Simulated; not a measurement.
# CuI: spin Hall conductivity from Wannier functions

Aim: the intrinsic spin Hall conductivity of CuI and its change with filling.

Program: an electronic-structure code. Level of theory: PBE, plane waves, spinors with spin–orbit coupling; Wannier interpolation. Results are calculated unless marked as measured.

**1. Set-up**

It takes space group P6_3mc (No. 186, hexagonal). Conventional cell: a = 4.310 Å, b = 4.310 Å, c = 7.090 Å, α = 90.00°, β = 90.00°, γ = 120.00°. Nearest to Cu lie 4 I at 2.62 to 2.73 Å. Nearest to I lie 4 Cu at 2.62 to 2.73 Å. Farther neighbours and most contacts between anions are not listed.

Coordinates:

```cif
data_structure
_symmetry_space_group_name_H-M 'P 1'
_symmetry_Int_Tables_number 1
_cell_length_a 4.3100
_cell_length_b 4.3100
_cell_length_c 7.0900
_cell_angle_alpha 90.000
_cell_angle_beta 90.000
_cell_angle_gamma 120.000
_cell_volume 114.06
loop_
_atom_site_label
_atom_site_type_symbol
_atom_site_fract_x
_atom_site_fract_y
_atom_site_fract_z
_atom_site_occupancy
Cu1 Cu 0.33333 0.66667 0.00000 1
Cu2 Cu 0.66667 0.33333 0.50000 1
I3 I 0.33333 0.66667 0.38500 1
I4 I 0.66667 0.33333 0.88500 1
```

The cell is taken from the Crystallography Open Database. 

**2. The state with spin–orbit coupling**

A spin Hall current needs spin–orbit coupling here, so the states are spinors from the start. The run fixes the density and the energy scale for the windows of the Wannier step. A path through the zone is solved too, as a test for the model.

input.yaml reads:

```yaml
crystal:
  lattice:
    - [4.31, 0.0, 0.0]
    - [-2.155, 3.7325694903, 0.0]
    - [0.0, 0.0, 7.09]
  atoms:
    - { symbol: Cu, position: [0.3333333333, 0.6666666667, 0.0] }
    - { symbol: Cu, position: [0.6666666667, 0.3333333333, 0.5] }
    - { symbol: I, position: [0.3333333333, 0.6666666667, 0.385] }
    - { symbol: I, position: [0.6666666667, 0.3333333333, 0.885] }
kpoints:
  mp_grid: { grid: [5, 5, 3] }
  band_path:
    path:
      - [0.0, 0.0, 0.0]
      - [0.5, 0.0, 0.0]
      - [0.3333333333, 0.3333333333, 0.0]
      - [0.0, 0.0, 0.0]
      - [0.0, 0.0, 0.5]
      - [0.5, 0.0, 0.5]
    npoints: 15
scf:
  occupations: { method: fermi_dirac, width: 0.05 }
  n_extra_bands: 6
  max_iter: 120
  convergence: { dr2_threshold: 1.0e-08 }
  lower_state_search: "off"
hamiltonian:
  xc: pbe
magnetization:
  noncollinear: true
  spin_orbit: true
output:
  write_bands: true
  eigenvalues: true
checkpoint:
  write: ck
```

Launch:

```
$ dft run input.yaml --threads 2 --pin off --max-ram 5120MiB --backend cpu --events-out ev --progress --plain --runs-dir out
```

Numbers of over 12 decimals in the logs are rounded to 6 here.

The program printed:

```text
scf.n_extra_bands = 6 over 72 filled bands (N_el = 72.0): the run solves 78 bands
Engine: dft, x86_64-unknown-linux-gnu
Pseudopotentials: kind: paw_fr
Pseudopotential: Cu, paw_fr, valence charge 19, recommended cutoff 420 eV (normal), Cu.paw#standard-fr
Pseudopotential: I, paw_fr, valence charge 17, recommended cutoff 420 eV (normal), I.paw#standard-fr
Functional definition: PBE
  parameter kappa = 0.804
  parameter beta = 0.066725
  exchange = pbe_x(kappa = kappa, mu = beta*pi^2/3)
  correlation = pbe_c(beta = beta)
non-collinear run that drives no moment, with spin-orbit: no starting moment large enough to seed its density (crystal.atoms[].spin), no starting occupations that ask for one, no magnetisation constraint and no magnetic field, so the semilocal B_xc is pinned to zero
Crystal: 4 atoms, lattice volume = 114.059 Å³
Basis set: ecut = 420 eV, 2237 PW (Γ)
Bands: 78, of which v1, the nominal top of the filled ones, is band 72 counted from 1 (71 counted from 0)
Symmetry: 12 space group operations + 12 with time reversal
Magnetic group: BNS 186.204 (UNI 1434), of the structure as read, at distance tolerance 4.8e-5 Å
k-points: 10 of 75 (time reversal used)
Projection manifold: j_resolved (fully-relativistic pseudo-atomic orbitals)
Non-local potential: Cu, projectors of the file, l = 0: 3, l = 1: 4, l = 2: 6, l = 3: 2
Non-local potential: I, projectors of the file, l = 0: 2, l = 1: 4, l = 2: 4, l = 3: 4
PAW form: soft (Blöchl's): semilocal exchange-correlation on the pseudo side does not see the compensation charge
PAW one-centre angular grid: Cu, 590 points (default); XC on 64 Gauss nodes
PAW one-centre angular grid: I, 590 points (default); XC on 96 Gauss nodes
Initial density: superposition of atomic densities (chi_scale 0.1, normalization cell, long waves kept (reshape's long-wave potential 0.00 eV rms))
Initial wavefunctions: pseudopotential atomic-orbital guess
Functional: x = pbe(κ = 0.804, μ = 0.219515), c = pbe(β = 0.066725)
SCF iter   1: F=—  HF=-28285.483130 eV  |F-HF|=—  |Δ(HF+E_count)|=         —  Δρ=7.67e-2  dr2=6.94e0  dr2_m=0.00e0 (ungated)  ethr=3.10e-3  |M|=0.00e0 ∫|m|=0.00e0 μB  |m|>n=0.0e0 m-floor=0.0e0 τ_xc=0.0e0  β_m=0.30  ⟨swp⟩=9.5  Hψ=4278  notcnv=0
preconditioner: auto → Resta (q_TF=auto, 2.527 Å⁻¹)  ε∞=7.4  [insulator: Δε(μ)=1.302 eV  Ē_g=8.217 eV  σ=0.050 eV  W_gap=1.00  n_scr=34 (ndim 8)  ℏωp=20.9 eV  f_vac=0.155  D(μ)=0.00/eV (n_scr^D=0)  ε∞_Penn≈7.4]
spin=Noncollinear: Resta preconditioning applied to the charge; magnetization (m_x, m_y, m_z) channels mix plain (no charge-response kernel on spin).
SCF iter   2: F=—  HF=-28283.951029 eV  |F-HF|=—  |Δ(HF+E_count)|=    1.53e0  Δρ=2.45e-2  dr2=1.37e0  dr2_m=0.00e0 (ungated)  ethr=3.10e-3  |M|=0.00e0 ∫|m|=0.00e0 μB  |m|>n=0.0e0 m-floor=0.0e0 τ_xc=0.0e0  β_m=0.34  ⟨swp⟩=2.8  Hψ=1311  notcnv=0  defer=18
SCF iter   3: F=—  HF=-28283.582044 eV  |F-HF|=—  |Δ(HF+E_count)|=   3.69e-1  Δρ=1.54e-2  dr2=5.33e-1  dr2_m=0.00e0 (ungated)  ethr=1.90e-3  |M|=0.00e0 ∫|m|=0.00e0 μB  |m|>n=0.0e0 m-floor=0.0e0 τ_xc=0.0e0  β_m=0.47  ⟨swp⟩=2.1  Hψ=1004  notcnv=0  defer=18
SCF iter   4: F=—  HF=-28283.478670 eV  |F-HF|=—  |Δ(HF+E_count)|=   1.03e-1  Δρ=1.09e-2  dr2=6.81e-2  dr2_m=0.00e0 (ungated)  ethr=7.40e-4  |M|=0.00e0 ∫|m|=0.00e0 μB  |m|>n=0.0e0 m-floor=0.0e0 τ_xc=0.0e0  β_m=0.74  ⟨swp⟩=3.2  Hψ=1207  notcnv=0  defer=18
SCF iter   5: F=—  HF=-28283.497511 eV  |F-HF|=—  |Δ(HF+E_count)|=   1.88e-2  Δρ=5.72e-3  dr2=2.98e-2  dr2_m=0.00e0 (ungated)  ethr=9.45e-5  |M|=0.00e0 ∫|m|=0.00e0 μB  |m|>n=0.0e0 m-floor=0.0e0 τ_xc=0.0e0  β_m=0.69  ⟨swp⟩=2.7  Hψ=1592  notcnv=0  defer=18
SCF iter   6: F=—  HF=-28283.493411 eV  |F-HF|=—  |Δ(HF+E_count)|=   4.10e-3  Δρ=2.26e-3  dr2=5.15e-3  dr2_m=0.00e0 (ungated)  ethr=4.14e-5  |M|=0.00e0 ∫|m|=0.00e0 μB  |m|>n=0.0e0 m-floor=0.0e0 τ_xc=0.0e0  β_m=0.85  ⟨swp⟩=2.0  Hψ=986  notcnv=0  defer=18
SCF iter   7: F=—  HF=-28283.493253 eV  |F-HF|=—  |Δ(HF+E_count)|=   1.58e-4  Δρ=2.03e-4  dr2=1.08e-4  dr2_m=0.00e0 (ungated)  ethr=7.15e-6  |M|=0.00e0 ∫|m|=0.00e0 μB  |m|>n=0.0e0 m-floor=0.0e0 τ_xc=0.0e0  β_m=0.92  ⟨swp⟩=2.0  Hψ=1082  notcnv=0  defer=18
SCF iter   8: F=—  HF=-28283.493347 eV  |F-HF|=—  |Δ(HF+E_count)|=   9.43e-5  Δρ=5.93e-5  dr2=6.29e-6  dr2_m=0.00e0 (ungated)  ethr=1.50e-7  |M|=0.00e0 ∫|m|=0.00e0 μB  |m|>n=0.0e0 m-floor=0.0e0 τ_xc=0.0e0  β_m=0.96  ⟨swp⟩=2.0  Hψ=1136  notcnv=0  defer=18
SCF iter   9: F=—  HF=-28283.493268 eV  |F-HF|=—  |Δ(HF+E_count)|=   7.86e-5  Δρ=2.35e-5  dr2=6.13e-7  dr2_m=0.00e0 (ungated)  ethr=8.74e-9  |M|=0.00e0 ∫|m|=0.00e0 μB  |m|>n=0.0e0 m-floor=0.0e0 τ_xc=0.0e0  β_m=0.98  ⟨swp⟩=2.0  Hψ=1140  notcnv=0  defer=18
SCF iter  10: F=—  HF=-28283.493270 eV  |F-HF|=—  |Δ(HF+E_count)|=   1.45e-6  Δρ=1.27e-5  dr2=1.41e-7  dr2_m=0.00e0 (ungated)  ethr=8.51e-10  |M|=0.00e0 ∫|m|=0.00e0 μB  |m|>n=0.0e0 m-floor=0.0e0 τ_xc=0.0e0  β_m=0.96  ⟨swp⟩=2.1  Hψ=1210  notcnv=0  defer=18
SCF iter  11: F=—  HF=-28283.493270 eV  |F-HF|=—  |Δ(HF+E_count)|=   1.68e-7  Δρ=2.12e-6  dr2=1.04e-8  dr2_m=0.00e0 (ungated)  ethr=1.95e-10  |M|=0.00e0 ∫|m|=0.00e0 μB  |m|>n=0.0e0 m-floor=0.0e0 τ_xc=0.0e0  β_m=0.98  ⟨swp⟩=2.0  Hψ=1133  notcnv=0  defer=18
SCF iter  12: F=-28283.493270 eV  HF=-28283.493270 eV  |F-HF|=1.14e-9  |Δ(HF+E_count)|=   2.33e-8  Δρ=6.64e-7  dr2=7.81e-10  dr2_m=0.00e0 (ungated)  ethr=1.39e-11  |M|=0.00e0 ∫|m|=0.00e0 μB  |m|>n=0.0e0 m-floor=0.0e0 τ_xc=0.0e0  ⟨swp⟩=9.8  Hψ=2543  notcnv=0
SCF 1 converged in 12 iterations: F = -28283.493270 eV  dr2 = 7.81e-10
  greatest PAW one-centre occupation: 1.000 electrons in one spin orbital (limit 2), on the Cu atom at site 1 (counted from 0), in its partial waves of l = 0
NSCF: frozen V_eff on 76 k-points
SCF converged after 12 iterations
Magnetization: |M| = 0.0000 μB,  M = (+0.0000, +0.0000, +0.0000) μB
Absolute magnetization: 0.0000 μB (∫|m|)
  site 0: m = (+0.0000, +0.0000, +0.0000) μB, |m| = 0.0000 μB  (R = 1.08 Å)
  site 1: m = (+0.0000, +0.0000, +0.0000) μB, |m| = 0.0000 μB  (R = 1.08 Å)
  site 2: m = (+0.0000, +0.0000, +0.0000) μB, |m| = 0.0000 μB  (R = 1.08 Å)
  site 3: m = (+0.0000, +0.0000, +0.0000) μB, |m| = 0.0000 μB  (R = 1.08 Å)
Free energy (F): -28283.493270 eV
Harris-Foulkes:  -28283.493270 eV  (|F-HF|=1.14e-9)
Internal energy: -28283.493268 eV  (E = F + TS)
E sigma→0 (E₀):  -28283.493269 eV
Entropy (-TS):   -0.000002 eV (-0.001 meV/atom)
Fermi energy:    8.479254 eV
--- Per-component energies (eV) ---
  E_band       = -1752.726514
  E_kinetic    = 978.947125
  E_local      = -15388.414650  (includes V_loc(G=0)·N_el)
  E_nonlocal   = 628.568409
  E_hartree    = 7148.555831
  E_xc         = -430.312971
  E_vxc        = -481.689828  (∫ρ·V_xc dr)
  E_paw        = -12992.713171  (= ΣΔE_a)
  E_vpaw       = -1787.249141  (= ΣTr[D̂ρ^β])
  E_aug_tail   = 0.000518  (compensation charges beyond the density's cutoff)
  E_ewald      = -8228.124359
  E_smearing   = -0.000002  (= −TS)
  E_closure    = 0.000000  (closes the sum)
  Σ components = -28283.493270   (vs F -28283.493270, Δ=0.00e0)
--- Band table (eV; the first three rows and the last of 10) ---
  k-point 0: bands = [... 68 lower, 7.9145, 7.9145, 7.9943, 7.9943, 8.9525, 8.9525, 9.7312, 9.7312, ... 2 higher]
  k-point 1: bands = [... 68 lower, 7.5826, 7.5826, 7.8110, 7.8110, 9.9143, 9.9143, 9.9254, 9.9254, ... 2 higher]
  k-point 2: bands = [... 68 lower, 7.4201, 7.4285, 7.6203, 7.6875, 10.1349, 10.1441, 10.6193, 10.7142, ... 2 higher]
  k-point 9: bands = [... 68 lower, 6.6739, 6.6855, 6.8845, 6.9155, 10.8259, 10.9017, 11.3379, 11.4394, ... 2 higher]
```

It took 1.9 min on 2 threads of AMD EPYC 7R43, shared host; peak memory 1 GiB; 3.6 min of CPU time.

This step gave:

```yaml
fermi_energy: 8.479 eV
gap_the_smaller_of_mesh_and_path: 0.958 eV
```

Electronic bands along the path, in eV, zero at the Fermi level; v1 is the highest filled band, c1 the lowest empty one:

```csv
point,v4,v3,v2,v1,c1,c2,c3,c4
Γ,-0.56,-0.56,-0.48,-0.48,0.47,0.47,1.25,1.25
0.47 of the way,-1.13,-1.12,-0.95,-0.88,1.83,1.85,2.19,2.27
M,-1.54,-1.54,-1.38,-1.38,1.99,1.99,2.22,2.22
0.53 of the way,-1.74,-1.73,-1.57,-1.56,2.70,2.91,3.02,3.06
K,-1.86,-1.82,-1.82,-1.80,2.89,2.89,3.24,3.69
0.47 of the way,-1.31,-1.31,-1.23,-1.15,2.33,2.44,2.92,3.05
Γ,-0.56,-0.56,-0.48,-0.48,0.47,0.47,1.25,1.25
0.47 of the way,-0.81,-0.81,-0.58,-0.58,1.14,1.14,1.35,1.35
A,-0.84,-0.84,-0.84,-0.84,1.57,1.57,1.57,1.57
0.47 of the way,-1.34,-1.34,-1.31,-1.31,2.35,2.35,2.45,2.45
L,-1.68,-1.68,-1.68,-1.68,1.91,1.91,1.91,1.91
```

The run, held to time reversal, converged; its Fermi energy lies at 8.48 eV on this program's zero.

**3. Overlaps and projections**

Hall sums need up to millions of k-points, far too many to solve directly. Wannier functions carry the Hamiltonian from a coarse mesh to any point. States in the frozen window are kept exactly on the mesh, and the wide outer window gives the s and p orbitals states to project on.

Trial orbitals: Cu 4s, Cu 3d, I 5s and I 5p (40 spinor functions). The windows are counted from the Fermi energy of the run before: outer to 10.0 eV above it, frozen to 0.9 eV.

input.yaml, the sections that differ from step 2:

```yaml
kpoints:
  mp_grid: { grid: [5, 5, 3] }
checkpoint:
  read: ck
output:
  wannier:
    kmesh: [3, 3, 3]
    projections:
      - { species: Cu, l: s, shell: 4 }
      - { species: Cu, l: d, shell: 3 }
      - { species: I, l: s, shell: 5 }
      - { species: I, l: p, shell: 5 }
    seedname: w
    disentanglement: { window: [-6.22, 18.47], frozen_window: [-6.22, 9.38] }
# crystal, scf, hamiltonian, magnetization: as in step 2
```

The program printed:

```text
[...]
Crystal: 4 atoms, lattice volume = 114.059 Å³
Basis set: ecut = 420 eV, 2237 PW (Γ)
Bands: 78, of which v1, the nominal top of the filled ones, is band 72 counted from 1 (71 counted from 0)
Symmetry: 12 space group operations + 12 with time reversal
[...]
k-points: 10 of 75 (time reversal used)
Projection manifold: j_resolved (fully-relativistic pseudo-atomic orbitals)
[...]
Stability of the state it starts from, as read at its close in the noncollinear treatment: not read negative (Ritz values of 1 − χ₀K, real part plus size of imaginary part, from 0.88 to 0.92, by its mixing steps under the symmetry group of the SCF that read it)
[...]
iter 1 solved again at ethr=2.12e-6 eV; its pass at ethr=3.10e-3 eV (dr2=1.53e-3 eV) is discarded
SCF iter   1: F=—  HF=-28283.493361 eV  |F-HF|=—  |Δ(HF+E_count)|=         —  Δρ=4.39e-6  dr2=2.93e-8  dr2_m=0.00e0 (ungated)  ethr=2.12e-6  |M|=0.00e0 ∫|m|=0.00e0 μB  |m|>n=0.0e0 m-floor=0.0e0 τ_xc=0.0e0  β_m=0.30  ⟨swp⟩=2.9  Hψ=6168  notcnv=0
eigensolver tolerance schedule: the retry pair's looser diagonalisation over-reported the residual by 52271.23 of it (diagonalisation noise at an unbounded share of the residual, at the tolerance the schedule requests for it); recorded, not acted on — ethr = c·dr2/N_el stays at c = 1.0e-1
[...]
SCF iter   2: F=—  HF=-28283.493270 eV  |F-HF|=—  |Δ(HF+E_count)|=   9.11e-5  Δρ=1.67e-6  dr2=3.92e-9  dr2_m=0.00e0 (ungated)  ethr=1.39e-11  |M|=0.00e0 ∫|m|=0.00e0 μB  |m|>n=0.0e0 m-floor=0.0e0 τ_xc=0.0e0  β_m=0.27  ⟨swp⟩=4.4  Hψ=3905  notcnv=0
SCF iter   3: F=-28283.493270 eV  HF=-28283.493270 eV  |F-HF|=3.75e-10  |Δ(HF+E_count)|=  3.09e-10  Δρ=1.13e-6  dr2=2.10e-9  dr2_m=0.00e0 (ungated)  ethr=5.45e-12  |M|=0.00e0 ∫|m|=0.00e0 μB  |m|>n=0.0e0 m-floor=0.0e0 τ_xc=0.0e0  ⟨swp⟩=1.0  Hψ=1600  notcnv=0
SCF 1 converged in 3 iterations: F = -28283.493270 eV  dr2 = 2.10e-9
[...]
NSCF: frozen V_eff on 9 k-points
the Wannier pass solved 9 of the 27 points of its mesh, and has the states at the others by symmetry: states obtained by the crystal's operations at points that were solved too leave a residual of 6.51e-13 eV (read by the count's bands and the next), within 5.56e-6 eV
[...]
SCF converged after 3 iterations
Magnetization: |M| = 0.0000 μB,  M = (+0.0000, +0.0000, +0.0000) μB
Absolute magnetization: 0.0000 μB (∫|m|)
  site 0: m = (+0.0000, +0.0000, +0.0000) μB, |m| = 0.0000 μB  (R = 1.08 Å)
  site 1: m = (+0.0000, +0.0000, +0.0000) μB, |m| = 0.0000 μB  (R = 1.08 Å)
  site 2: m = (+0.0000, +0.0000, +0.0000) μB, |m| = 0.0000 μB  (R = 1.08 Å)
  site 3: m = (+0.0000, +0.0000, +0.0000) μB, |m| = 0.0000 μB  (R = 1.08 Å)
Free energy (F): -28283.493270 eV
[...]
Internal energy: -28283.493268 eV  (E = F + TS)
E sigma→0 (E₀):  -28283.493269 eV
Entropy (-TS):   -0.000002 eV (-0.001 meV/atom)
Fermi energy:    8.479252 eV
[...]
--- Band table (eV; the first three rows and the last of 10) ---
  k-point 0: bands = [... 68 lower, 7.9145, 7.9145, 7.9943, 7.9943, 8.9525, 8.9525, 9.7312, 9.7312, ... 2 higher]
  k-point 1: bands = [... 68 lower, 7.5826, 7.5826, 7.8110, 7.8110, 9.9143, 9.9143, 9.9254, 9.9254, ... 2 higher]
  k-point 2: bands = [... 68 lower, 7.4201, 7.4284, 7.6203, 7.6875, 10.1349, 10.1441, 10.6193, 10.7142, ... 2 higher]
  k-point 9: bands = [... 68 lower, 6.6739, 6.6855, 6.8845, 6.9155, 10.8259, 10.9017, 11.3379, 11.4394, ... 2 higher]
```

The job ended after 72 s (2 threads; peak memory 0.78 GiB; 2.2 min of CPU time).

The run wrote the overlaps, projections and energies for the next step.

**4. Outcome**

| Item | Value |
| --- | --- |
| Hall conductivities | none obtained |

**Reading.** No Hall value is taken from this chain: it ended before the sums over the zone.

[Logs and program files are shortened in this print: banners, set-up blocks, solver, clock and traceback lines can be left out without a mark of their own.]

[Logs are printed without paths, hosts, clocks, repeated set-up lines and the standing remarks that a program may print on its own settings, such as how far it seeks lower states.]

[Hosts, paths, dates, database ids (printed as entryN), source tags and the programs' standing remarks are cut or masked in the printed files.]

[Where a cell is said to come from a database of computed structures, the database is the Materials Project.]

[Lattice constants of own cells that a recipe calls measured were typed without a cited source.]
